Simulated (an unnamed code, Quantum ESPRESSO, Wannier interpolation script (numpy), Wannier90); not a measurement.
# FeCo: anomalous Hall and Nernst conductivities from Wannier functions

How large a transverse current does the Berry curvature of FeCo drive, and how does it follow the filling?

Program: the unnamed code. Level of theory: PBE, plane waves, spinors with spin–orbit coupling; Wannier interpolation. Results are calculated unless marked as measured.

## Step 1: The structure

Symmetry: Pm-3m, No. 221, cubic system. Conventional cell: a = 2.857 Å, b = 2.857 Å, c = 2.857 Å, α = 90.00°, β = 90.00°, γ = 90.00°. Nearest to Fe lie 8 Co at 2.47 Å. Nearest to Co lie 8 Fe at 2.47 Å. Farther neighbours are not listed.

The cell is taken from the Crystallography Open Database. 

## Step 2: SCF on spinors

Without spin–orbit coupling the anomalous Hall conductivity of a collinear magnet vanishes, so the run uses two-component states. It also sets the energy scale for the windows of the Wannier step. With the coupling on, the direction of the moments lowers the symmetry and decides which components may be finite. A path through the zone is solved too, as a test for the model.

Starting order: parallel moments, majority spin along (0.58, 0.58, 0.58).

File input.yaml:

```yaml
crystal:
  lattice:
    - [2.857, 0.0, 0.0]
    - [0.0, 2.857, 0.0]
    - [0.0, 0.0, 2.857]
  atoms:
    - { symbol: Fe, position: [0.5, 0.5, 0.5], spin: 2.8, spin_axis: [0.57735027, 0.57735027, 0.57735027] }
    - { symbol: Co, position: [0.0, 0.0, 0.0], spin: 1.8, spin_axis: [0.57735027, 0.57735027, 0.57735027] }
kpoints:
  mp_grid: { grid: [7, 7, 7] }
  band_path:
    path:
      - [0.0, 0.0, 0.0]
      - [0.0, 0.5, 0.0]
      - [0.5, 0.5, 0.0]
      - [0.0, 0.0, 0.0]
      - [0.5, 0.5, 0.5]
      - [0.0, 0.5, 0.0]
    npoints: 15
scf:
  occupations: { method: fermi_dirac, width: 0.05 }
  n_extra_bands: 21
  max_iter: 120
hamiltonian:
  xc: pbe
  pseudopotentials: { kind: nc_fr }
magnetization:
  noncollinear: true
  spin_orbit: true
basis:
  ecutwfc: 1040.0
output:
  write_bands: true
  eigenvalues: true
checkpoint:
  write: ck
```

Command:

```sh
$ dft run input.yaml --threads 4 --pin off --max-ram 8192MiB --backend cpu --events-out ev --progress --plain --runs-dir out
```

Numbers of over 12 decimals in the logs are rounded to 6 here.

Output:

```text
Warning: basis.ecutwfc = 1040 eV is below the records' recommended 1306.14654 eV, and the density's cutoff is lower with it unless basis.ecutrho_ratio is high enough to keep the records' density cutoff: compare with a run at a higher cutoff
scf.n_extra_bands = 21 over 33 filled bands (N_el = 33.0): the run solves 54 bands
Engine: dft, aarch64-unknown-linux-gnu
Pseudopotentials: kind: nc_fr
Pseudopotential: Fe, nc_fr, valence charge 16, recommended cutoff 1224.512381 eV (normal), Fe.nc_fr.paw (PseudoDojo's, or run here from an input of PseudoDojo's: the run reads no file of this project's for it)
Pseudopotential: Co, nc_fr, valence charge 17, recommended cutoff 1306.14654 eV (normal), Co.nc_fr.paw (PseudoDojo's, or run here from an input of PseudoDojo's: the run reads no file of this project's for it)
Functional definition: PBE
  parameter kappa = 0.804
  parameter beta = 0.066725
  exchange = pbe_x(kappa = kappa, mu = beta*pi^2/3)
  correlation = pbe_c(beta = beta)
Crystal: 2 atoms, lattice volume = 23.320 Å³
Basis set: ecut = 1040 eV, 1791 PW (Γ)
Bands: 54, of which v1, the nominal top of the filled ones, is band 33 counted from 1 (32 counted from 0)
Symmetry: 6 space group operations + 6 with time reversal
Magnetic group: BNS 166.101 (UNI 1331), of the structure as read, at distance tolerance 2.9e-5 Å
k-points: 44 of 343 (time reversal used)
Projection manifold: j_resolved (fully-relativistic pseudo-atomic orbitals)
Non-local potential: Fe, projectors of the file, l = 0: 2, l = 1: 4, l = 2: 4
Non-local potential: Co, projectors of the file, l = 0: 2, l = 1: 4, l = 2: 4
Initial density: superposition of atomic densities (chi_scale 0.1, normalization cell)
Starting moments: Σ|m| = 4.6 μB on 2 of 2 sites
Initial wavefunctions: pseudopotential atomic-orbital guess
Functional: x = pbe(κ = 0.804, μ = 0.219515), c = pbe(β = 0.066725)
SCF iter   1: F=—  HF=-7573.685475 eV  |F-HF|=—  |Δ(HF+E_count)|=         —  Δρ=9.84e-2  dr2=1.62e0  dr2_m=1.55e0  ethr=3.10e-3  |M|=4.51e0 ∫|m|=4.54e0 μB  |m|>n=0.0e0 m-floor=0.0e0 τ_xc=6.1e-15 mc-row=0.0e0  β_m=0.30  ⟨swp⟩=9.4  Hψ=14399  notcnv=0  defer=189
preconditioner: auto → none  [metal: Δε(μ)=0.034 eV  Ē_g=13.691 eV  σ=0.050 eV  W_gap=0.16  n_scr=6 (ndim 8)  ℏωp=31.7 eV  f_vac=0.000  D(μ)=1.92/eV (n_scr^D=26)  sad-step TF]
SCF iter   2: F=—  HF=-7573.846932 eV  |F-HF|=—  |Δ(HF+E_count)|=   1.61e-1  Δρ=9.58e-2  dr2=1.66e0  dr2_m=8.95e-1  ethr=3.10e-3  |M|=4.47e0 ∫|m|=4.56e0 μB  |m|>n=0.0e0 m-floor=0.0e0 τ_xc=2.1e-3 mc-row=0.0e0  β_m=0.30  ⟨swp⟩=2.0  Hψ=3153  notcnv=0  defer=469
SCF iter   3: F=—  HF=-7573.866076 eV  |F-HF|=—  |Δ(HF+E_count)|=   1.91e-2  Δρ=5.40e-2  dr2=1.65e-1  dr2_m=4.68e-1  ethr=3.10e-3  |M|=4.52e0 ∫|m|=4.64e0 μB  |m|>n=0.0e0 m-floor=0.0e0 τ_xc=4.3e-3 mc-row=0.0e0  β_m=0.30  ⟨swp⟩=2.0  Hψ=2317  notcnv=0  defer=469
SCF iter   4: F=—  HF=-7573.929405 eV  |F-HF|=—  |Δ(HF+E_count)|=   6.33e-2  Δρ=4.00e-2  dr2=1.59e-2  dr2_m=2.56e-1  ethr=5.01e-4  |M|=4.53e0 ∫|m|=4.69e0 μB  |m|>n=0.0e0 m-floor=0.0e0 τ_xc=5.7e-3 mc-row=0.0e0  β_m=1.00  ⟨swp⟩=2.1  Hψ=3163  notcnv=0  defer=439
SCF iter   5: F=—  HF=-7574.031230 eV  |F-HF|=—  |Δ(HF+E_count)|=   1.02e-1  Δρ=9.85e-3  dr2=3.84e-3  dr2_m=1.56e-2  ethr=4.83e-5  |M|=4.54e0 ∫|m|=4.82e0 μB  |m|>n=0.0e0 m-floor=0.0e0 τ_xc=7.1e-3 mc-row=0.0e0  β_m=1.00  ⟨swp⟩=2.4  Hψ=3934  notcnv=0  defer=439
SCF iter   6: F=—  HF=-7574.039370 eV  |F-HF|=—  |Δ(HF+E_count)|=   8.14e-3  Δρ=3.31e-3  dr2=1.56e-3  dr2_m=1.75e-3  ethr=1.16e-5  |M|=4.55e0 ∫|m|=4.87e0 μB  |m|>n=0.0e0 m-floor=0.0e0 τ_xc=8.3e-3 mc-row=0.0e0  β_m=0.30  ⟨swp⟩=2.2  Hψ=3610  notcnv=0  defer=440
Mixer restart at iter 6: flushing history
spin-set hold released at iteration 6 (site moments contracting): the magnetisation degrees of freedom join the quasi-Newton model from the next iteration; the mixer history was flushed
SCF iter   7: F=—  HF=-7574.040522 eV  |F-HF|=—  |Δ(HF+E_count)|=   1.15e-3  Δρ=8.13e-3  dr2=1.54e-2  dr2_m=2.04e-3  ethr=4.74e-6  |M|=4.55e0 ∫|m|=4.87e0 μB  |m|>n=0.0e0 m-floor=0.0e0 τ_xc=9.2e-3 mc-row=0.0e0  β_m=0.14  ⟨swp⟩=1.8  Hψ=2776  notcnv=0  defer=440  recentre
SCF iter   8: F=—  HF=-7574.039598 eV  |F-HF|=—  |Δ(HF+E_count)|=   9.24e-4  Δρ=3.08e-3  dr2=2.25e-3  dr2_m=1.41e-3  ethr=4.74e-6  |M|=4.55e0 ∫|m|=4.87e0 μB  |m|>n=0.0e0 m-floor=0.0e0 τ_xc=8.8e-3 mc-row=0.0e0  β_m=0.02  ⟨swp⟩=2.0  Hψ=2638  notcnv=0  defer=440
SCF iter   9: F=—  HF=-7574.039545 eV  |F-HF|=—  |Δ(HF+E_count)|=   5.26e-5  Δρ=2.55e-3  dr2=9.06e-5  dr2_m=1.04e-3  ethr=4.74e-6  |M|=4.55e0 ∫|m|=4.87e0 μB  |m|>n=0.0e0 m-floor=0.0e0 τ_xc=9.1e-3 mc-row=0.0e0  β_m=0.03  ⟨swp⟩=1.0  Hψ=2017  notcnv=0  defer=440
SCF iter  10: F=—  HF=-7574.039741 eV  |F-HF|=—  |Δ(HF+E_count)|=   1.96e-4  Δρ=2.00e-3  dr2=3.56e-5  dr2_m=6.39e-4  ethr=2.74e-7  |M|=4.55e0 ∫|m|=4.87e0 μB  |m|>n=0.0e0 m-floor=0.0e0 τ_xc=9.8e-3 mc-row=0.0e0  β_m=0.12  ⟨swp⟩=2.2  Hψ=3015  notcnv=0  defer=440
SCF iter  11: F=—  HF=-7574.040070 eV  |F-HF|=—  |Δ(HF+E_count)|=   3.28e-4  Δρ=3.54e-4  dr2=2.98e-6  dr2_m=2.01e-5  ethr=1.08e-7  |M|=4.55e0 ∫|m|=4.89e0 μB  |m|>n=0.0e0 m-floor=0.0e0 τ_xc=1.2e-2 mc-row=0.0e0  β_m=0.26  ⟨swp⟩=2.2  Hψ=3507  notcnv=0  defer=440
SCF iter  12: F=—  HF=-7574.040080 eV  |F-HF|=—  |Δ(HF+E_count)|=   1.02e-5  Δρ=2.32e-4  dr2=2.19e-6  dr2_m=6.53e-7  ethr=9.02e-9  |M|=4.55e0 ∫|m|=4.89e0 μB  |m|>n=0.0e0 m-floor=0.0e0 τ_xc=1.3e-2 mc-row=0.0e0  β_m=0.38  ⟨swp⟩=2.2  Hψ=3425  notcnv=0  defer=440
SCF iter  13: F=—  HF=-7574.040079 eV  |F-HF|=—  |Δ(HF+E_count)|=   7.69e-7  Δρ=4.95e-5  dr2=2.89e-7  dr2_m=1.91e-7  ethr=6.63e-9  |M|=4.55e0 ∫|m|=4.89e0 μB  |m|>n=0.0e0 m-floor=0.0e0 τ_xc=1.3e-2 mc-row=0.0e0  β_m=0.69  ⟨swp⟩=2.1  Hψ=3266  notcnv=0  defer=440
SCF iter  14: F=—  HF=-7574.040079 eV  |F-HF|=—  |Δ(HF+E_count)|=   2.79e-8  Δρ=2.87e-5  dr2=1.91e-7  dr2_m=3.83e-8  ethr=3.03e-10  |M|=4.55e0 ∫|m|=4.89e0 μB  |m|>n=0.0e0 m-floor=0.0e0 τ_xc=1.3e-2 mc-row=0.0e0  β_m=0.70  ⟨swp⟩=10.1  Hψ=10026  notcnv=0
iter 15 met the thresholds in force, and the SCF goes on: an eigenvalue changes by 0.62 meV, over its tolerance of 0.50 meV (output.eigenvalues, Limitations)
SCF iter  15: F=-7574.040079 eV  HF=-7574.040079 eV  |F-HF|=1.31e-8  |Δ(HF+E_count)|=   1.43e-8  Δρ=8.05e-6  dr2=1.50e-8  dr2_m=3.82e-9  ethr=3.03e-10  |M|=4.55e0 ∫|m|=4.89e0 μB  |m|>n=0.0e0 m-floor=0.0e0 τ_xc=1.3e-2 mc-row=0.0e0  β_m=0.83  ⟨swp⟩=1.1  Hψ=4596  notcnv=0
SCF iter  16: F=-7574.040079 eV  HF=-7574.040079 eV  |F-HF|=6.10e-10  |Δ(HF+E_count)|=  3.27e-10  Δρ=1.71e-6  dr2=7.25e-10  dr2_m=2.43e-10  ethr=4.54e-11  |M|=4.55e0 ∫|m|=4.89e0 μB  |m|>n=0.0e0 m-floor=0.0e0 τ_xc=1.3e-2 mc-row=0.0e0  ⟨swp⟩=1.2  Hψ=4482  notcnv=0
SCF 1 converged in 16 iterations: F = -7574.040079 eV  dr2 = 7.25e-10
NSCF: frozen V_eff on 76 k-points
SCF converged after 16 iterations
an eigenvalue changed by more than its tolerance at an iteration that met the thresholds in force, so the SCF went on 1 time: the last check found none over its tolerance
Magnetization: |M| = 4.5521 μB,  M = (+2.6282, +2.6282, +2.6282) μB
Absolute magnetization: 4.8876 μB (∫|m|)
  site 0: m = (+1.6585, +1.6585, +1.6585) μB, |m| = 2.8727 μB  (R = 1.02 Å)
  site 1: m = (+1.0513, +1.0513, +1.0513) μB, |m| = 1.8208 μB  (R = 1.02 Å)
Free energy (F): -7574.040079 eV
Harris-Foulkes:  -7574.040079 eV  (|F-HF|=6.10e-10)
Internal energy: -7574.030168 eV  (E = F + TS)
E sigma→0 (E₀):  -7574.035124 eV
Entropy (-TS):   -0.009911 eV (-4.955 meV/atom)
Fermi energy:    18.413922 eV
--- Per-component energies (eV) ---
  E_band       = -482.053159
  E_kinetic    = 3406.645576
  E_local      = -5945.032461  (includes V_loc(G=0)·N_el)
  E_nonlocal   = -699.469907
  E_hartree    = 1906.866223
  E_xc         = -1246.810450
  E_vxc        = -1057.928908  (∫ρ·V_xc dr)
  E_ewald      = -4996.229151
  E_smearing   = -0.009911  (= −TS)
  E_closure    = 0.000000  (closes the sum)
  Σ components = -7574.040079   (vs F -7574.040079, Δ=0.00e0)
--- Band table (eV; the first three rows and the last of 44) ---
  k-point 0: bands = [... 29 lower, 17.2846, 17.3092, 17.3537, 17.3900, 19.2345, 19.2345, 19.9302, 19.9679, ... 17 higher]
  k-point 1: bands = [... 29 lower, 17.2173, 17.2301, 17.2674, 17.3733, 19.0208, 19.3127, 19.5474, 19.5909, ... 17 higher]
  k-point 2: bands = [... 29 lower, 16.9306, 17.1996, 17.2383, 17.6493, 18.4154, 18.7869, 18.8291, 19.4828, ... 17 higher]
  k-point 43: bands = [... 29 lower, 16.3934, 16.4374, 16.4446, 19.0246, 19.0260, 19.9048, 19.9060, 22.7021, ... 17 higher]
```

It took 28 s on 4 threads of Arm Neoverse V2, shared host; peak memory 0.64 GiB; 1.9 min of CPU time.

Numbers from this step:

```
Fermi energy  : 18.41 eV
magnetization : 4.552 μB
```

Spin moment about the atom, smooth weight 0.5 Å wide by atom:

| atom | x (μB) | y (μB) | z (μB) | size |
| --- | --- | --- | --- | --- |
| Fe1 | 1.59 | 1.59 | 1.59 | 2.75 |
| Co2 | 1.03 | 1.03 | 1.03 | 1.79 |

The run ends ferromagnetic, in the typed pattern.

The cutoff lies under the one recommended for these potentials, to save time; total energies need not be converged at it.

## Step 3: The Wannier set

The dense sums are done on a tight-binding model made from this coarse mesh. The frozen window covers the Fermi energy, where the model has to be best; the outer window reaches high to give the trial orbitals states to project on.

Trial orbitals: Fe 4s, Fe 4p, Fe 3d, Co 4s, Co 4p and Co 3d (36 spinor functions). The windows are counted from the Fermi energy of the run before: outer to 48.0 eV above it, frozen to 3.0 eV.

input.yaml, the sections that differ from step 2:

```yaml
kpoints:
  mp_grid: { grid: [7, 7, 7] }
checkpoint:
  read: ck
  post_process_only: true
output:
  wannier:
    kmesh: [5, 5, 5]
    projections:
      - { species: Fe, l: s, shell: 4 }
      - { species: Fe, l: p, shell: 4 }
      - { species: Fe, l: d, shell: 3 }
      - { species: Co, l: s, shell: 4 }
      - { species: Co, l: p, shell: 4 }
      - { species: Co, l: d, shell: 3 }
    seedname: w
    disentanglement:
      window: [9.17, 66.41]
      frozen_window: [9.17, 21.41]
      conv_tol: 1.0e-07
      mix: 0.5
    minimise: true
    conv_tol: 1.0e-05
    max_iter: 1500
    write_tb: true
    ahc: { kmesh: [15, 15, 15], sigma_tolerance_s_per_cm: 50.0 }
# crystal, scf, hamiltonian, magnetization, basis: as in step 2
```

Output:

```text
[...]
Fe: the file doesn't list 4p, so it is added from the neutral free atom
Co: the file doesn't list 4p, so it is added from the neutral free atom
[...]
Crystal: 2 atoms, lattice volume = 23.320 Å³
Basis set: ecut = 1040 eV, 1791 PW (Γ)
Bands: 54, of which v1, the nominal top of the filled ones, is band 33 counted from 1 (32 counted from 0)
Symmetry: 6 space group operations + 6 with time reversal
[...]
k-points: 44 of 343 (time reversal used)
Projection manifold: j_resolved (fully-relativistic pseudo-atomic orbitals)
[...]
Stability of the state it starts from, as read at its close in the noncollinear treatment: not read negative (Ritz values of 1 − χ₀K, real part plus size of imaginary part, from 0.66 to 0.71, by the mixing steps under the symmetry group of the SCF that read it, where an eigenvalue check first deferred convergence)
Starting moments: Σ|m| = 4.6 μB on 2 of 2 sites; this step starts from the density that it was given
[...]
NSCF: frozen V_eff on 44 k-points
SCF 1: post-processed at a frozen density
[...]
WARN: eigensolver did not converge (k=0): 4 band(s) unlocked after 20 sweeps at ethr=1.49e-12 eV (storage-precision floor; scheduled 1.00e-12 eV) (lowest unlocked band 50, counted from 0; max residual 1.46e-2 eV among the unlocked bands, 1.46e-2 eV over every band; other slots of this pass that fall short are told together in one closing line; warning suppressed until the next SCF loop or pass starts)
WARN: eigensolver did not converge in 8 slots of this pass, the one above among them; of largest residual over every band (k=0): 4 band(s) unlocked (lowest unlocked band 50, counted from 0; max residual 1.46e-2 eV among the unlocked bands, 1.46e-2 eV over every band); of lowest unlocked band (k=0): band 50
the Wannier pass solved 21 of the 125 points of its mesh, and has the states at the others by symmetry: states obtained by the crystal's operations at points that were solved too leave a residual of 6.58e-13 eV (read by the count's bands and the next), within 5.56e-6 eV
[...]
post-processed at a frozen density (a non-self-consistent diagonalisation pass)
Frozen density: held to its close (this run's Kohn–Sham map moves it by 0.979 times the closing residual that it is held to, a close tighter than 2.5e-8 e/Å³ being held as that figure; up to 4 times is held)
Magnetization: |M| = 4.5521 μB,  M = (+2.6282, +2.6282, +2.6282) μB
Absolute magnetization: 4.8876 μB (∫|m|)
  site 0: m = (+1.6585, +1.6585, +1.6585) μB, |m| = 2.8727 μB  (R = 1.02 Å)
  site 1: m = (+1.0513, +1.0513, +1.0513) μB, |m| = 1.8208 μB  (R = 1.02 Å)
Free energy (F): -7574.040079 eV
[...]
Internal energy: -7574.030168 eV  (E = F + TS)
E sigma→0 (E₀):  -7574.035124 eV
Entropy (-TS):   -0.009911 eV (-4.955 meV/atom)
Fermi energy:    18.413922 eV
[...]
--- Band table (eV; the first three rows and the last of 44) ---
  k-point 0: bands = [... 29 lower, 17.2846, 17.3092, 17.3537, 17.3900, 19.2345, 19.2345, 19.9302, 19.9679, ... 17 higher]
  k-point 1: bands = [... 29 lower, 17.2173, 17.2301, 17.2674, 17.3733, 19.0208, 19.3127, 19.5474, 19.5909, ... 17 higher]
  k-point 2: bands = [... 29 lower, 16.9306, 17.1996, 17.2383, 17.6493, 18.4154, 18.7869, 18.8291, 19.4828, ... 17 higher]
  k-point 43: bands = [... 29 lower, 16.3934, 16.4374, 16.4446, 19.0246, 19.0260, 19.9048, 19.9060, 22.7021, ... 17 higher]
Wannier search: line search 1 of at most 1500: gauge-dependent spread (as the search counts it) 12.7023885 Å², largest recent change 5.1e0 Å² and fall left 4.6e-2 Å² against conv_tol 1.0e-5 Å², 0 stops escaped
```

It took 72 s on 4 threads; peak memory 1.4 GiB; 4.5 min of CPU time.

Read from the output:

```yaml
gauge_invariant_spread: 20.05 Å²
total_spread: 24.80 Å²
line_searches_of_the_spread: 33
subspace_iterations: 82
mean_miss_of_frozen_states_between_mesh_points: 0.004683 eV
```

w.ahc.toml

```text
mesh = [15, 15, 15]
sigma_tolerance_s_per_cm = 50.0
# the errors of sigma are of its sum over the zone: they say nothing of the Wannier model that is summed
dis_n_iter = 82
dis_converged = true
minimise_n_iter = 33
minimise_converged = true
minimise_end = "settled"
b_vectors_match_mmn = true
fermi_source = "both-meshes"

[[fermi]]
fermi_ev = 18.4117
sigma_source = "wannier-interpolation"
sigma_s_per_cm = [-135.0886, -144.2110, -118.3475]

[fermi.scan]
fermi_ev = 18.4117
bz_sum = "stratified"
sigma_s_per_cm = [-135.0886, -144.2110, -118.3475]
sigma_error_s_per_cm = [16.1707, 19.9699, 14.9440]
stratified_sigma_s_per_cm = [-135.0886, -144.2110, -118.3475]
stratified_standard_error_s_per_cm = [16.1707, 19.9699, 14.9440]
near_crossing_error_s_per_cm = 28.4226
filled_states_min_max = [16, 21]
cells_refined = 0

[fermi.scan.terms_ang2]
omega_bar = [-0.0008, -0.0008, -0.0008]
d_a = [0.0038, 0.0030, 0.0035]
d_d = [0.1264, 0.1359, 0.1107]
```

The run warns that some states missed the solver's threshold; the test on the path below shows whether that reached the model.

(Continued in part 2 of 2.)

[Logs and program files are shortened in this print: banners, set-up blocks, solver, clock and traceback lines can be left out without a mark of their own.]

[Logs are printed without paths, hosts, clocks, repeated set-up lines and the standing remarks that a program may print on its own settings, such as how far it seeks lower states.]

[Hosts, paths, dates, database ids (printed as entryN), source tags and the programs' standing remarks are cut or masked in the printed files.]

[Where a cell is said to come from a database of computed structures, the database is the Materials Project.]

[Lattice constants of own cells that a recipe calls measured were typed without a cited source.]

[This study's Quantum ESPRESSO runs used version 7.5.]
